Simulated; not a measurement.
# Preparing YPO4 (I4_1/amd) as a host crystal, part 2 of 2

Aim: the runs on the perfect crystal YPO4 (I4_1/amd) that a defect calculation needs first.

Plane-wave PAW DFT, LDA; single point of the host's primitive cell on a dense mesh (the session's first sound run).

So far: The starting structure; Primitive cell on a dense mesh; Self-consistent run; Defect free supercell relaxed from its symmetric sites.

### 5. Defect free supercell relaxed from displaced atoms

This step: plane-wave PAW DFT, LDA; relaxation of the defect-free supercell from random displacements, a test of the host's stability.

The input, pristine.rattled/input.yaml:

```yaml
crystal:
  lattice:
    - [0.0, 6.8120032221, 5.961320213]
    - [6.8120032221, 0.0, 5.961320213]
    - [6.8120032221, 6.8120032221, 0.0]
  atoms:
    - { symbol: "Y", position: [0.0, 0.0, 0.0] }
    - { symbol: "Y", position: [0.25, 0.25, 0.25] }
    - { symbol: "Y", position: [0.5, 0.5, 0.5] }
    - { symbol: "Y", position: [0.75, 0.75, 0.75] }
    - { symbol: "Y", position: [0.125, 0.625, 0.875] }
    - { symbol: "Y", position: [0.375, 0.875, 0.125] }
    - { symbol: "Y", position: [0.625, 0.125, 0.375] }
    - { symbol: "Y", position: [0.875, 0.375, 0.625] }
    - { symbol: P, position: [0.125, 0.625, 0.375] }
    - { symbol: P, position: [0.375, 0.875, 0.625] }
    - { symbol: P, position: [0.625, 0.125, 0.875] }
    - { symbol: P, position: [0.875, 0.375, 0.125] }
    - { symbol: P, position: [0.0, 0.0, 0.5] }
    - { symbol: P, position: [0.25, 0.25, 0.75] }
    - { symbol: P, position: [0.5, 0.5, 0.0] }
    - { symbol: P, position: [0.75, 0.75, 0.25] }
    - { symbol: O, position: [0.0813462288, 0.2575740369, 0.7424259631] }
    - { symbol: O, position: [0.3313462288, 0.5075740369, 0.9924259631] }
    - { symbol: O, position: [0.5813462288, 0.7575740369, 0.2424259631] }
    - { symbol: O, position: [0.8313462288, 0.0075740369, 0.4924259631] }
    - { symbol: O, position: [0.2063462288, 0.8825740369, 0.7936537712] }
    - { symbol: O, position: [0.4563462288, 0.1325740369, 0.0436537712] }
    - { symbol: O, position: [0.7063462288, 0.3825740369, 0.2936537712] }
    - { symbol: O, position: [0.9563462288, 0.6325740369, 0.5436537712] }
    - { symbol: O, position: [0.1325740369, 0.4563462288, 0.3674259631] }
    - { symbol: O, position: [0.3825740369, 0.7063462288, 0.6174259631] }
    - { symbol: O, position: [0.6325740369, 0.9563462288, 0.8674259631] }
    - { symbol: O, position: [0.8825740369, 0.2063462288, 0.1174259631] }
    - { symbol: O, position: [0.0075740369, 0.8313462288, 0.6686537712] }
    - { symbol: O, position: [0.2575740369, 0.0813462288, 0.9186537712] }
    - { symbol: O, position: [0.5075740369, 0.3313462288, 0.1686537712] }
    - { symbol: O, position: [0.7575740369, 0.5813462288, 0.4186537712] }
    - { symbol: O, position: [0.1686537712, 0.9924259631, 0.3313462288] }
    - { symbol: O, position: [0.4186537712, 0.2424259631, 0.5813462288] }
    - { symbol: O, position: [0.6686537712, 0.4924259631, 0.8313462288] }
    - { symbol: O, position: [0.9186537712, 0.7424259631, 0.0813462288] }
    - { symbol: O, position: [0.0436537712, 0.3674259631, 0.1325740369] }
    - { symbol: O, position: [0.2936537712, 0.6174259631, 0.3825740369] }
    - { symbol: O, position: [0.5436537712, 0.8674259631, 0.6325740369] }
    - { symbol: O, position: [0.7936537712, 0.1174259631, 0.8825740369] }
    - { symbol: O, position: [0.1174259631, 0.7936537712, 0.2063462288] }
    - { symbol: O, position: [0.3674259631, 0.0436537712, 0.4563462288] }
    - { symbol: O, position: [0.6174259631, 0.2936537712, 0.7063462288] }
    - { symbol: O, position: [0.8674259631, 0.5436537712, 0.9563462288] }
    - { symbol: O, position: [0.2424259631, 0.4186537712, 0.7575740369] }
    - { symbol: O, position: [0.4924259631, 0.6686537712, 0.0075740369] }
    - { symbol: O, position: [0.7424259631, 0.9186537712, 0.2575740369] }
    - { symbol: O, position: [0.9924259631, 0.1686537712, 0.5075740369] }
basis:
  ecutwfc: 700
  xc_grid: 2
hamiltonian:
  xc: lda
kpoints:
  mp_grid: { grid: [1, 1, 1] }
scf:
  occupations: { method: fermi_dirac, width: 0.01 }
  max_iter: 80
output:
  forces: true
relax:
  f_tol: 0.01
  max_steps: 120
  random_displacement: { amplitude: 0.08, seed: 57 }
checkpoint:
  write: "../pristine.rattled.run"
  compress: false
  write_wavefunctions: false
  write_every: 100000
```

Run with:

```sh
> dft run input.yaml --threads 4 --pin off --max-ram 7536MiB --backend cpu --events-out ev --progress --plain --runs-dir out
```

Numbers of over 12 decimals in the logs are rounded to 6 here.

The log of the run:

```text
[...]
Crystal: 48 atoms, lattice volume = 553.251 Å³
Basis set: ecut = 700 eV, 23257 PW (Γ), exchange–correlation on 160×160×180 points (8 copies of the dense FFT grid, shifted against one another)
Bands: 208, of which v1, the nominal top of the filled ones, is band 160 counted from 1 (159 counted from 0)
Symmetry: 1 space group operations
k-points: 1
[...]
SCF iter   1: F=—  HF=-53607.340405 eV  |F-HF|=—  |Δ(HF+E_count)|=         —  Δρ=1.62e-2  dr2=1.23e0  ethr=1.77e-3  ⟨swp⟩=7.0  Hψ=1041  notcnv=0  defer=12
[...]
SCF iter   8: F=-53606.999956 eV  HF=-53606.999956 eV  |F-HF|=9.64e-9  |Δ(HF+E_count)|=   2.50e-7  Δρ=5.51e-6  dr2=1.51e-7  ethr=7.81e-10  ⟨swp⟩=4.0  Hψ=588  notcnv=0
SCF 1 converged in 8 iterations: F = -53606.999956 eV  dr2 = 1.51e-7
[...]
relax step   1: F+E_penalty+E_count = -53606.99995638 eV  Δ(F+E_penalty+E_count) = +0.000e0 eV  max|allowed force component| = 8.463e0 eV/Å  Δτ_max = 0.0000 Å  (8 SCF iters, dr2 threshold 2.50e-6 eV, accepted)
[...]
relax step   2: F+E_penalty+E_count = -53610.20872122 eV  Δ(F+E_penalty+E_count) = -3.209e0 eV  max|allowed force component| = 5.346e0 eV/Å  Δτ_max = 0.1393 Å  (6 SCF iters, dr2 threshold 1.00e-4 eV, accepted)
relax step   3: F+E_penalty+E_count = -53611.82505096 eV  Δ(F+E_penalty+E_count) = -1.616e0 eV  max|allowed force component| = 9.269e-2 eV/Å  Δτ_max = 0.0909 Å  (6 SCF iters, dr2 threshold 1.00e-4 eV, accepted)
relax step   4: F+E_penalty+E_count = -53611.82924551 eV  Δ(F+E_penalty+E_count) = -4.195e-3 eV  max|allowed force component| = 2.042e-3 eV/Å  Δτ_max = 0.0130 Å  (5 SCF iters, dr2 threshold 5.37e-7 eV, accepted)
iter 1 solved again at ethr=1.07e-10 eV; its pass at ethr=3.10e-3 eV (dr2=3.42e-7 eV) is discarded
[...]
SCF iter   3: F=-53611.829246 eV  HF=-53611.829246 eV  |F-HF|=2.61e-8  |Δ(HF+E_count)|=   1.40e-8  Δρ=2.85e-6  dr2=3.90e-8  ethr=3.13e-11  ⟨swp⟩=4.0  Hψ=584  notcnv=0
SCF 5 converged in 3 iterations: F = -53611.829246 eV  dr2 = 3.90e-8
relax step   5: F+E_penalty+E_count = -53611.82924555 eV  Δ(F+E_penalty+E_count) = -4.046e-8 eV  max|allowed force component| = 2.049e-3 eV/Å  Δτ_max = 0.0000 Å  (3 SCF iters, accepted)
SCF converged after 3 iterations
Free energy (F): -53611.829246 eV
[...]
Internal energy: -53611.829246 eV  (E = F + TS)
E sigma→0 (E₀):  -53611.829246 eV
Fermi energy:    9.913816 eV
[...]
--- Forces (eV/Å), atoms counted from 1 ---
  atom   1  Y     -0.00038870     0.00033050     0.00076793
  atom   2  Y     -0.00031505    -0.00015136    -0.00028006
  atom   3  Y      0.00048417     0.00019414    -0.00029127
  atom   4  Y     -0.00010912    -0.00047689    -0.00019621
  atom   5  Y      0.00046914    -0.00028392     0.00075274
  atom   6  Y     -0.00032817     0.00039220    -0.00002711
  atom   7  Y     -0.00013480    -0.00038581    -0.00036693
  atom   8  Y     -0.00014044     0.00073440     0.00019050
  atom   9  P      0.00081205     0.00006557     0.00041795
  atom  10  P      0.00021437    -0.00065030     0.00004378
  atom  11  P     -0.00012260    -0.00066711     0.00058740
  atom  12  P      0.00052944     0.00033718     0.00046714
  atom  13  P     -0.00030558    -0.00049095    -0.00038468
  atom  14  P     -0.00026917     0.00055783     0.00005417
  atom  15  P     -0.00009301    -0.00118140     0.00019857
  atom  16  P     -0.00026843     0.00034303    -0.00022801
  atom  17  O      0.00105069     0.00007564    -0.00035837
  atom  18  O     -0.00060621    -0.00069429    -0.00092226
  atom  19  O      0.00027029     0.00033062    -0.00008600
  atom  20  O      0.00066060    -0.00054051    -0.00082997
  atom  21  O      0.00018110    -0.00103566    -0.00044801
  atom  22  O      0.00006617     0.00013096    -0.00059368
  atom  23  O      0.00004477    -0.00132142    -0.00113526
  atom  24  O      0.00110552    -0.00012056    -0.00093870
  atom  25  O     -0.00086104     0.00078119    -0.00092941
  atom  26  O     -0.00092574    -0.00067345    -0.00083865
  atom  27  O     -0.00064414     0.00096834    -0.00153206
  atom  28  O     -0.00084062     0.00094792    -0.00204971
  atom  29  O     -0.00063768    -0.00012140    -0.00021128
  atom  30  O     -0.00060442     0.00030334    -0.00120105
  atom  31  O     -0.00024271     0.00029365    -0.00110739
  atom  32  O     -0.00038689     0.00091272    -0.00107262
  atom  33  O      0.00082041    -0.00014532     0.00148823
  atom  34  O      0.00017516     0.00002872     0.00075179
  atom  35  O     -0.00021998    -0.00038034     0.00043639
  atom  36  O     -0.00088984     0.00058771     0.00040515
  atom  37  O     -0.00010682    -0.00012246     0.00074547
  atom  38  O     -0.00064509     0.00111350     0.00085276
  atom  39  O     -0.00017568     0.00011916     0.00109711
  atom  40  O      0.00075648     0.00090165     0.00039040
  atom  41  O      0.00041754    -0.00030699     0.00138235
  atom  42  O     -0.00000727    -0.00000861     0.00067217
  atom  43  O     -0.00021733     0.00002434    -0.00008946
  atom  44  O      0.00053495    -0.00074495     0.00016957
  atom  45  O      0.00020427    -0.00049568     0.00084659
  atom  46  O      0.00061919    -0.00020594     0.00107823
  atom  47  O      0.00098685     0.00062379     0.00072522
  atom  48  O      0.00007617     0.00016063     0.00156839
  max |Σ_I F_I| component: 5.34e-5 eV/Å
--- Relaxed structure (5 steps of the walk, 5 accepted, 0 SCFs on fresh bases) ---
  F+E_penalty+E_count = -53611.82924555 eV   max|allowed force component| = 2.049e-3 eV/Å
  atoms:
    - { symbol: Y, position: [0.000569, 0.001148, -0.000337] }
    - { symbol: Y, position: [0.250653, 0.251068, 0.249747] }
    - { symbol: Y, position: [0.500580, 0.501149, 0.499657] }
    - { symbol: Y, position: [0.750658, 0.751072, 0.749741] }
    - { symbol: Y, position: [0.125662, 0.626060, 0.874745] }
    - { symbol: Y, position: [0.375567, 0.876155, 0.124660] }
    - { symbol: Y, position: [0.625659, 0.126071, 0.374739] }
    - { symbol: Y, position: [0.875568, 0.376155, 0.624659] }
    - { symbol: P, position: [0.125578, 0.626136, 0.374665] }
    - { symbol: P, position: [0.375654, 0.876065, 0.624752] }
    - { symbol: P, position: [0.625576, 0.126158, 0.874661] }
    - { symbol: P, position: [0.875660, 0.376078, 0.124727] }
    - { symbol: P, position: [0.000652, 0.001066, 0.499738] }
    - { symbol: P, position: [0.250583, 0.251141, 0.749661] }
    - { symbol: P, position: [0.500657, 0.501070, -0.000247] }
    - { symbol: P, position: [0.750565, 0.751161, 0.249652] }
    - { symbol: O, position: [0.081973, 0.258575, 0.742157] }
    - { symbol: O, position: [0.332020, 0.508537, 0.992275] }
    - { symbol: O, position: [0.581936, 0.758596, 0.242179] }
    - { symbol: O, position: [0.832045, 0.008504, 0.492231] }
    - { symbol: O, position: [0.207034, 0.883506, 0.793420] }
    - { symbol: O, position: [0.456959, 0.133601, 0.043331] }
    - { symbol: O, position: [0.707051, 0.383519, 0.293403] }
    - { symbol: O, position: [0.956956, 0.633586, 0.543328] }
    - { symbol: O, position: [0.133027, 0.457510, 0.367184] }
    - { symbol: O, position: [0.383113, 0.707433, 0.617272] }
    - { symbol: O, position: [0.633016, 0.957552, 0.867153] }
    - { symbol: O, position: [0.883094, 0.207478, 0.117214] }
    - { symbol: O, position: [0.008090, 0.832452, 0.668414] }
    - { symbol: O, position: [0.258024, 0.082529, 0.918333] }
    - { symbol: O, position: [0.508104, 0.332443, 0.168413] }
    - { symbol: O, position: [0.758028, 0.582544, 0.418313] }
    - { symbol: O, position: [0.169314, 0.993567, 0.331117] }
    - { symbol: O, position: [0.419254, 0.243649, 0.581041] }
    - { symbol: O, position: [0.669312, 0.493586, 0.831121] }
    - { symbol: O, position: [0.919219, 0.743681, 0.081022] }
    - { symbol: O, position: [0.044325, 0.368581, 0.132182] }
    - { symbol: O, position: [0.294225, 0.618664, 0.382127] }
    - { symbol: O, position: [0.544313, 0.868592, 0.632197] }
    - { symbol: O, position: [0.794250, 0.118658, 0.882096] }
    - { symbol: O, position: [0.118093, 0.794787, 0.206031] }
    - { symbol: O, position: [0.368155, 0.044722, 0.456126] }
    - { symbol: O, position: [0.618087, 0.294835, 0.706041] }
    - { symbol: O, position: [0.868182, 0.544739, 0.956100] }
    - { symbol: O, position: [0.243099, 0.419796, 0.757121] }
    - { symbol: O, position: [0.493181, 0.669726, 0.007204] }
    - { symbol: O, position: [0.743077, 0.919826, 0.257097] }
    - { symbol: O, position: [0.993143, 0.169738, 0.507183] }
```

The job ended after 17 s (4 threads of Intel Xeon Platinum 8375C at 2.90GHz (Ice Lake), shared host; peak memory 1.3 GiB).

The steps of the relaxation:

| step | energy less that of the first step (eV) | largest force component (eV/Å) |
| --- | --- | --- |
| 1 | 0.0000 | 8.4628 |
| 2 | -3.2088 | 5.3459 |
| 3 | -4.8251 | 0.0927 |
| 4 | -4.8293 | 0.0020 |
| 5 | -4.8293 | 0.0020 |

The relaxation ends 101 meV an atom lower than the displaced start, with a largest force component of 0.0020 eV/Å.

### 6. Summary of results

| Property | Result |
| --- | --- |
| supercell relaxed in its symmetry less the displaced and relaxed one | 0.000 eV |
| energy an atom at the zone centre alone less that on the dense mesh | -0.006 eV |

In words: Step 5: The energy fell by 4.829 eV from the randomly displaced start; the atoms end within 0.005 Å of the sites as typed, once the mean shift is taken out. The displaced cell ends within 0.01 eV of the symmetric one relaxed in its symmetry, so no lower structure shows in this supercell. All at zero temperature.

[Logs are printed without paths, hosts, clocks, repeated set-up lines and the standing remarks that a program may print on its own settings, such as how far it seeks lower states.]

[Hosts, paths, dates, database ids (printed as entryN), source tags and the programs' standing remarks are cut or masked in the printed files.]

[Runs of the host that timed out are not shown.]

[For some hosts the program warned that the k-mesh of the response run may be too coarse for force constants and the static dielectric constant; such warnings are not always shown.]
